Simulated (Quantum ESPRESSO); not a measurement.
# Grüneisen parameters and expansion of CaO (Fm-3m), part 2 of 8

Aim: how the vibrations of CaO shift with volume, and the expansion that follows.

What experiment has found for this phase:
- heat capacity C_P per formula unit 42.2 J/mol/K and bulk modulus 113 GPa near room temperature (given in “High-Throughput Prediction of Finite-Temperature Properties using the Quasi-Harmonic Approximation”, 2016, arXiv:1603.06924)

Quantum ESPRESSO 7.5; DFT LDA, scalar-relativistic, plane waves, PseudoDojo norm-conserving pseudopotentials.

So far. Step 2 (A first coarse run): The start is under -7.6 GPa at this level and looks like an insulator or semiconductor on this mesh.

**3. Relaxation**

The vibrations must be taken about the equilibrium of this functional, not about the starting cell, so the structure is relaxed.

relax.in reads:

```
&control
   calculation = 'vc-relax'
   prefix = 'x'
   outdir = './tmp'
   pseudo_dir = './pseudo'
   tprnfor = .true.
   tstress = .true.
   forc_conv_thr = 2.0d-05
   etot_conv_thr = 1.0d-07
   nstep = 40
/
&system
   ibrav = 0
   nat = 2
   ntyp = 2
   ecutwfc = 84.0
   occupations = 'fixed'
   nbnd = 10
/
&electrons
   conv_thr = 1.0d-11
   mixing_beta = 0.7
   electron_maxstep = 100
/
&ions
/
&cell
   press_conv_thr = 0.1
/
ATOMIC_SPECIES
 Ca     40.0780  Ca.upf
 O      15.9990  O.upf
CELL_PARAMETERS angstrom
     0.000000000    2.406500000    2.406500000
     2.406500000    0.000000000    2.406500000
     2.406500000    2.406500000    0.000000000
ATOMIC_POSITIONS crystal
 Ca     0.000000000   0.000000000   0.000000000
 O      0.500000000   0.500000000   0.500000000
K_POINTS automatic
 8 8 8 0 0 0
```

The run is started by

```sh
$ OMP_NUM_THREADS=1 mpirun -n 8 pw.x -nk 8 -in relax.in > relax.out
```

Log:

```text
[banner, memory and clock lines left out]
Program PWSCF v.7.5

     Message from routine setup:
     using ibrav=0 with symmetry is DISCOURAGED, use correct ibrav instead

     G-vector sticks info

     bravais-lattice index     =            0
     lattice parameter (alat)  =       6.4313  a.u.
     unit-cell volume          =     188.0980 (a.u.)^3
     number of atoms/cell      =            2
     number of atomic types    =            2
     number of electrons       =        16.00
     number of Kohn-Sham states=           10
     kinetic-energy cutoff     =      84.0000  Ry
     charge density cutoff     =     336.0000  Ry
     scf convergence threshold =      1.0E-11
     mixing beta               =       0.7000
     number of iterations used =            8  plain     mixing
     energy convergence thresh.=      1.0E-07
     force convergence thresh. =      2.0E-05
     press convergence thresh. =      1.0E-01
     Exchange-correlation= SLA  PW   NOGX NOGC
                           (   1   4   0   0   0   0   0)
     nstep                     =           40

     celldm(1)=   6.431314  celldm(2)=   0.000000  celldm(3)=   0.000000
     celldm(4)=   0.000000  celldm(5)=   0.000000  celldm(6)=   0.000000

     crystal axes: (cart. coord. in units of alat)
               a(1) = (   0.000000   0.707107   0.707107 )
               a(2) = (   0.707107   0.000000   0.707107 )
               a(3) = (   0.707107   0.707107   0.000000 )

     reciprocal axes: (cart. coord. in units 2 pi/alat)
               b(1) = ( -0.707107  0.707107  0.707107 )
               b(2) = (  0.707107 -0.707107  0.707107 )
               b(3) = (  0.707107  0.707107 -0.707107 )

     PseudoPot. # 1 for Ca read from file:
     ./pseudo/Ca.upf
     Pseudo is Norm-conserving + core correction, Zval = 10.0
     Using radial grid of 1724 points,  6 beta functions with:
                l(1) =   0
                l(2) =   0
                l(3) =   1
                l(4) =   1
                l(5) =   2
                l(6) =   2

     PseudoPot. # 2 for O  read from file:
     ./pseudo/O.upf
     Pseudo is Norm-conserving + core correction, Zval =  6.0
     Using radial grid of  926 points,  5 beta functions with:
                l(1) =   0
                l(2) =   0
                l(3) =   1
                l(4) =   1
                l(5) =   2

     atomic species   valence    mass     pseudopotential
     Ca               10.00    40.07800     Ca( 1.00)
     O                 6.00    15.99900     O ( 1.00)

     48 Sym. Ops., with inversion, found

   Cartesian axes

     site n.     atom                  positions (alat units)
         1        Ca     tau(   1) = (   0.0000000   0.0000000   0.0000000  )
         2        O      tau(   2) = (   0.7071068   0.7071068   0.7071068  )

     number of k points=    29
                       cart. coord. in units 2pi/alat
        k(    1) = (   0.0000000   0.0000000   0.0000000), wk =   0.0039062
        k(    2) = (   0.0883883   0.0883883  -0.0883883), wk =   0.0312500
        k(    3) = (   0.1767767   0.1767767  -0.1767767), wk =   0.0312500
        k(    4) = (   0.2651650   0.2651650  -0.2651650), wk =   0.0312500
        k(    5) = (  -0.3535534  -0.3535534   0.3535534), wk =   0.0156250
        k(    6) = (   0.1767767   0.0000000   0.0000000), wk =   0.0234375
        k(    7) = (   0.2651650   0.0883883  -0.0883883), wk =   0.0937500
        k(    8) = (   0.3535534   0.1767767  -0.1767767), wk =   0.0937500
        k(    9) = (  -0.2651650  -0.4419417   0.4419417), wk =   0.0937500
        k(   10) = (  -0.1767767  -0.3535534   0.3535534), wk =   0.0937500
        k(   11) = (  -0.0883883  -0.2651650   0.2651650), wk =   0.0937500
        k(   12) = (   0.0000000  -0.1767767   0.1767767), wk =   0.0468750
        k(   13) = (   0.3535534   0.0000000   0.0000000), wk =   0.0234375
        k(   14) = (   0.4419417   0.0883883  -0.0883883), wk =   0.0937500
        k(   15) = (  -0.1767767  -0.5303301   0.5303301), wk =   0.0937500
        k(   16) = (  -0.0883883  -0.4419417   0.4419417), wk =   0.0937500
[...]
Dense  grid:    19603 G-vectors     FFT dimensions: (  40,  40,  40)

     Initial potential from superposition of free atoms

     starting charge      15.9957, renormalised to      16.0000
     Starting wfcs are    9 randomized atomic wfcs +    1 random wfcs

     per-process dynamical memory:    18.2 Mb

     Self-consistent Calculation

     iteration #  1     ecut=    84.00 Ry     beta= 0.70
     Davidson diagonalization with overlap
     ethr =  1.00E-02,  avg # of iterations =  6.7

     total energy              =    -110.37691430 Ry
     estimated scf accuracy    <       0.51094830 Ry

     iteration #  2     ecut=    84.00 Ry     beta= 0.70
     Davidson diagonalization with overlap
     ethr =  3.19E-03,  avg # of iterations =  4.4

     total energy              =    -110.35738188 Ry
     estimated scf accuracy    <       1.63084519 Ry

     iteration #  3     ecut=    84.00 Ry     beta= 0.70
     Davidson diagonalization with overlap
     ethr =  3.19E-03,  avg # of iterations =  3.8

     total energy              =    -110.66071083 Ry
     estimated scf accuracy    <       0.00504835 Ry

     iteration #  4     ecut=    84.00 Ry     beta= 0.70
     Davidson diagonalization with overlap
     ethr =  3.16E-05,  avg # of iterations =  5.2

     total energy              =    -110.66351206 Ry
     estimated scf accuracy    <       0.00173098 Ry

     iteration #  5     ecut=    84.00 Ry     beta= 0.70
     Davidson diagonalization with overlap
     ethr =  1.08E-05,  avg # of iterations =  3.1

     total energy              =    -110.66382756 Ry
     estimated scf accuracy    <       0.00000624 Ry

     iteration #  6     ecut=    84.00 Ry     beta= 0.70
     Davidson diagonalization with overlap
     ethr =  3.90E-08,  avg # of iterations =  6.2

     total energy              =    -110.66384796 Ry
     estimated scf accuracy    <       0.00002081 Ry

     iteration #  7     ecut=    84.00 Ry     beta= 0.70
     Davidson diagonalization with overlap
     ethr =  3.90E-08,  avg # of iterations =  2.1

     total energy              =    -110.66385057 Ry
     estimated scf accuracy    <       0.00000323 Ry

     iteration #  8     ecut=    84.00 Ry     beta= 0.70
     Davidson diagonalization with overlap
     ethr =  2.02E-08,  avg # of iterations =  1.0

     total energy              =    -110.66384712 Ry
     estimated scf accuracy    <       0.00000678 Ry

     iteration #  9     ecut=    84.00 Ry     beta= 0.70
     Davidson diagonalization with overlap
[...]
Using radial grid of 1724 points,  6 beta functions with:
                l(1) =   0
                l(2) =   0
                l(3) =   1
                l(4) =   1
                l(5) =   2
                l(6) =   2

     PseudoPot. # 2 for O  read from file:
     ./pseudo/O.upf
     Pseudo is Norm-conserving + core correction, Zval =  6.0
     Using radial grid of  926 points,  5 beta functions with:
                l(1) =   0
                l(2) =   0
                l(3) =   1
                l(4) =   1
                l(5) =   2

     atomic species   valence    mass     pseudopotential
     Ca               10.00    40.07800     Ca( 1.00)
     O                 6.00    15.99900     O ( 1.00)

     48 Sym. Ops., with inversion, found

   Cartesian axes

     site n.     atom                  positions (alat units)
         1        Ca     tau(   1) = (  -0.0000000   0.0000000   0.0000000  )
         2        O      tau(   2) = (   0.6911019   0.6911019   0.6911019  )

     number of k points=    29
                       cart. coord. in units 2pi/alat
[...]
k(   22) = (   0.3617411   0.1808706   0.0000000), wk =   0.0937500
        k(   23) = (  -0.2713059  -0.4521764   0.6330470), wk =   0.1875000
        k(   24) = (  -0.1808706  -0.3617411   0.5426117), wk =   0.0937500
        k(   25) = (  -0.1808706  -0.5426117   0.7234823), wk =   0.0937500
        k(   26) = (  -0.0904353  -0.4521764   0.6330470), wk =   0.1875000
        k(   27) = (   0.0000000  -0.3617411   0.5426117), wk =   0.0937500
        k(   28) = (  -0.7234823   0.1808706  -0.0000000), wk =   0.0468750
        k(   29) = (  -0.7234823   0.3617411  -0.0000000), wk =   0.0234375

     Dense  grid:    18197 G-vectors     FFT dimensions: (  40,  40,  40)

     Initial potential from superposition of free atoms

     starting charge      15.9957, renormalised to      16.0000
     Starting wfcs are    9 randomized atomic wfcs +    1 random wfcs

     per-process dynamical memory:    18.3 Mb

     Self-consistent Calculation

[...]
c_bands:  1 eigenvalues not converged
[...]
total energy              =    -110.66704248 Ry
[...]
iteration #  5     ecut=    84.00 Ry     beta= 0.70
     Davidson diagonalization with overlap
     ethr =  3.71E-06,  avg # of iterations =  5.0

     total energy              =    -110.66727638 Ry
     estimated scf accuracy    <       0.00002757 Ry

     iteration #  6     ecut=    84.00 Ry     beta= 0.70
     Davidson diagonalization with overlap
     ethr =  1.72E-07,  avg # of iterations =  2.9

     total energy              =    -110.66728536 Ry
     estimated scf accuracy    <       0.00000028 Ry

     iteration #  7     ecut=    84.00 Ry     beta= 0.70
     Davidson diagonalization with overlap
     ethr =  1.72E-09,  avg # of iterations =  4.6

     total energy              =    -110.66728573 Ry
     estimated scf accuracy    <       0.00000008 Ry

     iteration #  8     ecut=    84.00 Ry     beta= 0.70
     Davidson diagonalization with overlap
     ethr =  5.23E-10,  avg # of iterations =  2.5

     total energy              =    -110.66728576 Ry
     estimated scf accuracy    <          4.8E-09 Ry

     iteration #  9     ecut=    84.00 Ry     beta= 0.70
     Davidson diagonalization with overlap
     ethr =  2.98E-11,  avg # of iterations =  3.5

     total energy              =    -110.66728576 Ry
     estimated scf accuracy    <          1.3E-10 Ry

     iteration # 10     ecut=    84.00 Ry     beta= 0.70
     Davidson diagonalization with overlap
     ethr =  7.96E-13,  avg # of iterations =  3.9

     total energy              =    -110.66728576 Ry
     estimated scf accuracy    <          4.3E-11 Ry

     iteration # 11     ecut=    84.00 Ry     beta= 0.70
     Davidson diagonalization with overlap
     ethr =  2.70E-13,  avg # of iterations =  2.2

     total energy              =    -110.66728576 Ry
     estimated scf accuracy    <          3.2E-12 Ry

     iteration # 12     ecut=    84.00 Ry     beta= 0.70
     Davidson diagonalization with overlap
     ethr =  1.00E-13,  avg # of iterations =  2.1

     End of self-consistent calculation

          k = 0.0000 0.0000 0.0000 (  2277 PWs)   bands (ev):

[...]
k = 0.0904 0.0904-0.0904 (  2277 PWs)   bands (ev):

[...]
k = 0.1809 0.1809-0.1809 (  2259 PWs)   bands (ev):

[...]
k = 0.2713 0.2713-0.2713 (  2271 PWs)   bands (ev):

[...]
k = 0.1809 0.0000-0.0000 (  2277 PWs)   bands (ev):

[...]
k = 0.2713 0.0904-0.0904 (  2265 PWs)   bands (ev):

[...]
k = 0.3617 0.1809-0.1809 (  2275 PWs)   bands (ev):

[...]
k = 0.3617 0.0000-0.0000 (  2269 PWs)   bands (ev):

[...]
k = 0.4522 0.0904-0.0904 (  2286 PWs)   bands (ev):

[...]
k =-0.0904-0.4522 0.4522 (  2291 PWs)   bands (ev):

[...]
k =-0.0000-0.3617 0.3617 (  2281 PWs)   bands (ev):

[...]
k = 0.5426-0.0000 0.0000 (  2289 PWs)   bands (ev):

[...]
k =-0.0904-0.6330 0.6330 (  2287 PWs)   bands (ev):

[...]
k = 0.0000-0.5426 0.5426 (  2303 PWs)   bands (ev):

[...]
k =-0.7235-0.0000 0.0000 (  2272 PWs)   bands (ev):

[...]
k = 0.3617 0.1809 0.0000 (  2282 PWs)   bands (ev):

   -28.6629 -10.6101  -9.9138  -9.7860  -6.2285   6.1748   7.2625   7.5857
    13.4779  15.6237

          k =-0.2713-0.4522 0.6330 (  2287 PWs)   bands (ev):

   -28.6216 -10.8040  -9.9984  -9.8345  -6.0609   5.9923   6.9486   7.2342
    14.0438  15.9041

          k =-0.1809-0.3617 0.5426 (  2286 PWs)   bands (ev):

   -28.6044 -10.8820 -10.0178  -9.8680  -5.9976   5.9378   6.9256   6.9682
    15.0266  15.0999

          k =-0.1809-0.5426 0.7235 (  2285 PWs)   bands (ev):

   -28.6061 -10.5974 -10.0288  -9.9679  -6.4281   6.4409   7.2568   7.4761
    12.7667  16.3282

          k =-0.0904-0.4522 0.6330 (  2277 PWs)   bands (ev):

   -28.5889 -10.5617 -10.1924 -10.0016  -6.3343   6.5594   6.9770   7.2082
    13.6488  15.6957

          k = 0.0000-0.3617 0.5426 (  2276 PWs)   bands (ev):

   -28.5954 -10.6550 -10.1948  -9.9253  -6.1807   6.2675   6.9955   7.0935
    14.6723  14.9269

          k =-0.7235 0.1809-0.0000 (  2284 PWs)   bands (ev):

   -28.5829 -10.4234 -10.1560 -10.0762  -6.6370   6.8915   7.2205   7.4596
    12.5058  16.7178

          k =-0.7235 0.3617-0.0000 (  2268 PWs)   bands (ev):

   -28.5821 -10.2912 -10.2519 -10.2519  -6.3733   6.7190   7.0624   7.0624
    14.5231  14.5231

     highest occupied, lowest unoccupied level (ev):     8.1267   11.5811

!    total energy              =    -110.66728576 Ry
     estimated scf accuracy    <          7.5E-14 Ry

     The total energy is the sum of the following terms:
     one-electron contribution =     -22.49281024 Ry
     hartree contribution      =      19.69584377 Ry
     xc contribution           =     -23.01529512 Ry
     ewald contribution        =     -84.85502417 Ry

     convergence has been achieved in  12 iterations

     Forces acting on atoms (cartesian axes, Ry/au):

     atom    1 type  1   force =     0.00000000    0.00000000    0.00000000
     atom    2 type  2   force =     0.00000000    0.00000000    0.00000000

     Total force =     0.000000     Total SCF correction =     0.000000

     Computing stress (Cartesian axis) and pressure

          total   stress  (Ry/bohr**3)                   (kbar)     P=       -0.23
  -0.00000159  -0.00000000   0.00000000           -0.23       -0.00        0.00
   0.00000000  -0.00000159  -0.00000000            0.00       -0.23       -0.00
   0.00000000  -0.00000000  -0.00000159            0.00       -0.00       -0.23

     XML data file, charge density, pseudopotentials, collected wavefunctions
```

Wall time 15 s (8 MPI ranks of Arm Neoverse V2, shared host).

Step by step:

| step | energy less that of the first step (eV) | largest force (eV/Å) | volume (Å³) |
| --- | --- | --- | --- |
| 1 | 0.0000 | 0.0000 | 27.87 |
| 2 | -0.0381 | 0.0000 | 26.80 |
| 3 | -0.0468 | 0.0000 | 25.93 |
| 4 | -0.0469 | 0.0000 | 26.03 |
| 5 | -0.0469 | 0.0000 | 26.02 |
| 6 | -0.0468 | 0.0000 | 26.02 |

| conventional cell, symmetrised | before | after | change |
| --- | --- | --- | --- |
| a (Å) | 4.813 | 4.704 | -2.3 % |
| b (Å) | 4.813 | 4.704 | -2.3 % |
| c (Å) | 4.813 | 4.704 | -2.3 % |
| volume (Å³/atom) | 13.94 | 13.01 | -6.6 % |

The relaxed structure:

```cif
data_structure
_symmetry_space_group_name_H-M 'P 1'
_symmetry_Int_Tables_number 1
_cell_length_a 3.3263
_cell_length_b 3.3263
_cell_length_c 3.3263
_cell_angle_alpha 60.000
_cell_angle_beta 60.000
_cell_angle_gamma 60.000
_cell_volume 26.02
loop_
_atom_site_label
_atom_site_type_symbol
_atom_site_fract_x
_atom_site_fract_y
_atom_site_fract_z
_atom_site_occupancy
Ca1 Ca 0.00000 0.00000 0.00000 1
O2 O 0.50000 0.50000 0.50000 1
```

This step gave:

- volume per atom: 13.01 Å³
- pressure: -0.02300 GPa
- gap on the k-mesh: 3.454 eV

After the last step pw.x solved the final cell once more on a basis chosen for it, which moves the energy without moving the atoms.

(Part 2 of 8 ends here.)

[Logs are printed without paths, hosts, clocks, repeated set-up lines and the standing remarks that a program may print on its own settings, such as how far it seeks lower states.]

[Hosts, paths, dates, database ids (printed as entryN), source tags and the programs' standing remarks are cut or masked in the printed files.]

[A step with changed settings may run another functional than the one named; its input shows which.]

[Of the runs on displaced cells, only some may be shown.]
